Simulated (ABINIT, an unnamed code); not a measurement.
# BP (F-43m): G0W0 with ABINIT, start to end, part 3 of 3

Wanted: ground state, empty states, screening and self-energy for BP (F-43m).

ABINIT 10.8.3.22 (patched build); PBE and many-body steps on it, plane waves. Known limits of the many-body steps: not at the basis limit.

So far. Step 4 (Empty states on the mesh, 6×6×6 mesh, 61 bands): On this mesh the gap is 1.347 eV. The earlier step found 1.280 eV, so this mesh misses an edge. Step 5 (Screening, 6×6×6 mesh, 57 bands, screening to 176.9 eV): Local fields lower ε∞ by 9 %.

## 6. Self-energy, 6×6×6 mesh, 57 bands, screening to 176.9 eV

The self-energy is evaluated for the states that the input lists, and the levels follow from it, in one-shot runs by the linearised quasiparticle equation.

This step: G0W0 on PBE, plane waves, norm-conserving pseudopotentials.

File run.abi:

```
acell 3*1.0 Angstrom
rprim 
  0.000000000000 2.269000000000 2.269000000000
  2.269000000000 0.000000000000 2.269000000000
  2.269000000000 2.269000000000 0.000000000000
ntypat 2
znucl 5 15
natom 2
typat 1 2
xred 
  0.000000000000 0.000000000000 0.000000000000
  0.250000000000 0.250000000000 0.250000000000
pp_dirpath "pseudos"
pseudos "B.upf, P.upf"
ecut 34
ngkpt 6 6 6
nshiftk 1
shiftk 0 0 0
kptopt 1
chksymbreak 0
istwfk *1
occopt 1
irdwfk 1
optdriver 4
nband 57
gwcalctyp 0
ecutsigx 34
symsigma 1
nkptgw 2
kptgw 
  0.0000000000 0.0000000000 0.0000000000
  0.5000000000 0.5000000000 0.0000000000
bdgw 
  2 7
  3 6
ecuteps 6.5
irdscr 1
ppmodel 1
indata_prefix "in"
outdata_prefix "out"
tmpdata_prefix "tmp"
```

Run with:

```sh
> abinit run.abi > log
```

Numbers of over 12 decimals in the logs are rounded to 6 here.

Log:

```text
.Version 10.8.3.22 of ABINIT. v10.8.2 released Aug 2026.

 Symmetries : space group F-4 3 m (#216); Bravais cF (face-center cubic)
[... echo of the input left out ...]
== DATASET  1 ==================================================================
-   mpi_nproc: 1, omp_nthreads: -1 (-1 if OMP is not activated)

--- !DatasetInfo
iteration_state: {dtset: 1, }
dimensions: {natom: 2, nkpt: 16, mband: 57, nsppol: 1, nspinor: 1, nspden: 1, mpw: 1524, }
cutoff_energies: {ecut:  34.0, pawecutdg:  -1.0, }
electrons: {nelect:   8.00000000E+00, charge:   0.00000000E+00, occopt:   1.00000000E+00, tsmear:   1.00000000E-02, }

 SIGMA: Calculation of the GW corrections

 Based on a program developped by R.W. Godby, V. Olevano, G. Onida, and L. Reining.
 Incorporated in ABINIT by V. Olevano, G.-M. Rignanese, and M. Torrent.
.Using double precision arithmetic ; gwpc =  8

[... cell and pseudopotentials left out ...]
--------------------------------------------------------------------------------

 ==== K-mesh for the wavefunctions ====
 Number of points in the irreducible wedge :    16
[... list of points left out ...]
 Together with 24 symmetry operations and time-reversal symmetry
 yields   216 points in the full Brillouin Zone.

 ==== Q-mesh for screening function ====
 Number of points in the irreducible wedge :    16
[... list of points left out ...]
 Together with 24 symmetry operations and time-reversal symmetry
 yields   216 points in the full Brillouin Zone.

 vcoul_init : cutoff-mode = AUXILIARY_FUNCTION
 q-points for optical limit:   1
     1)      0.000010    0.000020    0.000030
 setmesh: FFT mesh size selected  =    32x   32x   32
          total number of points  =        32768

 Number of electrons calculated from density =    8.0000; Expected =    8.0000
 average of density, n =  0.050741
 r_s =    1.6757
 omega_plasma =   21.7288 [eV]

 === KS Band Gaps ===
  >>>> For spin  1
   Minimum direct gap =   3.4068 [eV], located at k-point      :   0.0000  0.0000  0.0000
   Fundamental gap    =   1.3473 [eV], Top of valence bands at :   0.0000  0.0000  0.0000
                                       Bottom of conduction at :   0.5000  0.5000  0.0000
 SIGMA fundamental parameters:
 PLASMON POLE MODEL  1
 number of plane-waves for SigmaX                 1459
 number of plane-waves for SigmaC and W            137
 number of plane-waves for wavefunctions          1459
 number of bands                                    57
 number of independent spin polarizations            1
 number of spinorial components                      1
 number of k-points in IBZ                          16
 number of q-points in IBZ                          16
 number of symmetry operations                      24
 number of k-points in BZ                          216
 number of q-points in BZ                          216
 number of frequencies for dSigma/dE                 9
 frequency step for dSigma/dE [eV]                0.25
 number of omega for Sigma on real axis              0
 max omega for Sigma on real axis  [eV]           0.00
 zcut for avoiding poles [eV]                     0.10

 EPSILON^-1 parameters (SCR file):
 dimension of the eps^-1 matrix on file            137
 dimension of the eps^-1 matrix used               137
 number of plane-waves for wavefunctions          1459
 number of bands                                    57
 number of q-points in IBZ                          16
 number of frequencies                               2
 number of real frequencies                          1
 number of imag frequencies                          1

 matrix elements of self-energy operator (all in [eV])

 Perturbative Calculation

--- !SelfEnergy_ee
iteration_state: {dtset: 1, }
kpoint     : [   0.000,    0.000,    0.000, ]
spin       : 1
KS_gap     :    3.407
QP_gap     :    4.259
Delta_QP_KS:    0.852
data: !SigmaeeData |
     Band     E0 <VxcDFT>   SigX SigC(E0)      Z dSigC/dE  Sig(E)    E-E0       E
        2   7.266 -13.300 -15.048   1.164   0.792  -0.262 -13.763  -0.463   6.802
        3   7.266 -13.300 -15.048   1.164   0.792  -0.262 -13.763  -0.463   6.802
        4   7.266 -13.300 -15.048   1.164   0.792  -0.262 -13.763  -0.463   6.802
        5  10.672 -12.025  -7.238  -4.298   0.794  -0.259 -11.637   0.389  11.061
        6  10.672 -12.025  -7.238  -4.298   0.794  -0.259 -11.637   0.389  11.061
        7  10.672 -12.025  -7.238  -4.298   0.794  -0.259 -11.637   0.389  11.061

--- !SelfEnergy_ee
iteration_state: {dtset: 1, }
kpoint     : [   0.500,    0.500,    0.000, ]
spin       : 1
KS_gap     :    5.461
QP_gap     :    6.345
Delta_QP_KS:    0.884
data: !SigmaeeData |
     Band     E0 <VxcDFT>   SigX SigC(E0)      Z dSigC/dE  Sig(E)    E-E0       E
        3   3.152 -12.497 -15.992   2.612   0.774  -0.292 -13.180  -0.683   2.469
        4   3.152 -12.497 -15.992   2.612   0.774  -0.292 -13.180  -0.683   2.469
        5   8.613 -10.826  -6.523  -4.053   0.805  -0.242 -10.625   0.201   8.814
        6   8.933 -10.680  -6.271  -4.097   0.810  -0.234 -10.428   0.252   9.185

== END DATASET(S) ==============================================================
================================================================================

 -outvars: echo values of variables after computation  --------
           etotal      0.0000000000E+00
            nband          57
             nkpt          16
          spgroup         216
 [... the other variables as echoed above ...]

 Calculation completed.
```

This step gave:

```yaml
g0w0_gap_on_the_points_computed: 2.012 eV
starting_gap_on_the_mesh: 1.347 eV
k_of_the_valence_top: 0, 0, 0
k_of_the_conduction_bottom: 0.5, 0.5, 0
z_at_the_valence_top: 0.792
z_at_the_conduction_bottom: 0.805
least_direct_g0w0_gap_on_the_computed_points: 4.259 eV
```

The gap on the mesh goes from 1.35 eV to 2.01 eV, a correction of +0.66 eV. The start differs from the 1.28 eV found before because the two sample other k points.

Limits: finite bands, cutoff and mesh. v1 is the top filled band, c1 the lowest empty one. Levels before and after the correction, in eV, zero at the valence-band top of each column:

```tsv
	conduction bottom	valence top
Kohn-Sham	1.35	0.00
G0W0	2.01	0.00
```

```tsv
	level	energy (eV)
Kohn-Sham	Γ v3-v1	0.000
Kohn-Sham	Γ c1-c3	3.407
Kohn-Sham	(0.5 0.5 0) v2-v1	-4.114
Kohn-Sham	(0.5 0.5 0) c1	1.347
Kohn-Sham	(0.5 0.5 0) c2	1.667
G0W0	Γ v3-v1	0.000
G0W0	Γ c1-c3	4.259
G0W0	(0.5 0.5 0) v2-v1	-4.333
G0W0	(0.5 0.5 0) c1	2.012
G0W0	(0.5 0.5 0) c2	2.383
```

## 8. What came out

| Item | Value |
| --- | --- |
| PBE gap | 1.26 eV, indirect |
| G0W0 gap on the mesh | 2.01 eV |
| G0W0 gap over the zone (rigid shift) | 1.92 eV |
| GW settings | 6×6×6 mesh, 57 bands, screening to 176.9 eV, Godby-Needs plasmon pole |
| known limits | not at the basis limit |

In words: G0W0 moves the gap on the mesh from 1.35 eV to 2.01 eV (+0.66 eV), with Z of 0.79 and 0.81 at the edges. The mesh misses the band edges by 0.09 eV in all; a rigid shift gives 1.92 eV for the zone. Local fields lower the RPA ε∞ on this mesh from 10.65 to 9.73. Only 2 of the mesh's irreducible points were corrected, so a valley elsewhere could overtake. The dearest step here is «screening». Bands and cutoff are finite, so the gap is not at the basis limit. The miss can reach some tenths of an eV and take either sign; the mesh is an error of its own. In the G0W0 run levels were corrected at 2 k points alone, so a gap called «on the mesh» is the least over those, and an edge elsewhere would be missed. A denser mesh or path gives a starting gap of 1.26 eV: the GW mesh misses a band edge, so its gaps are not the fundamental one.

[Paths, hosts, dates, memory and timing lines, banners, echoed tables and standing remarks are left out of the program output.]

[Logs are printed without paths, hosts, clocks, repeated set-up lines and the standing remarks that a program may print on its own settings, such as how far it seeks lower states.]

[Runs of the session that timed out or met a known fault of the program may be left out.]

[Hosts, paths, dates, database ids (printed as entryN), source tags and the programs' standing remarks are cut or masked in the printed files.]

[G0W0 gaps are taken among the corrected bands and points alone; a level outside them can change the order at an edge.]

[Where the unnamed code stands beside ABINIT at settings called matched, ABINIT's density can come from a denser mesh and the files from another edition; pairs whose starting gaps differed by over 0.03 eV were left out, so agreement reads better than it is.]
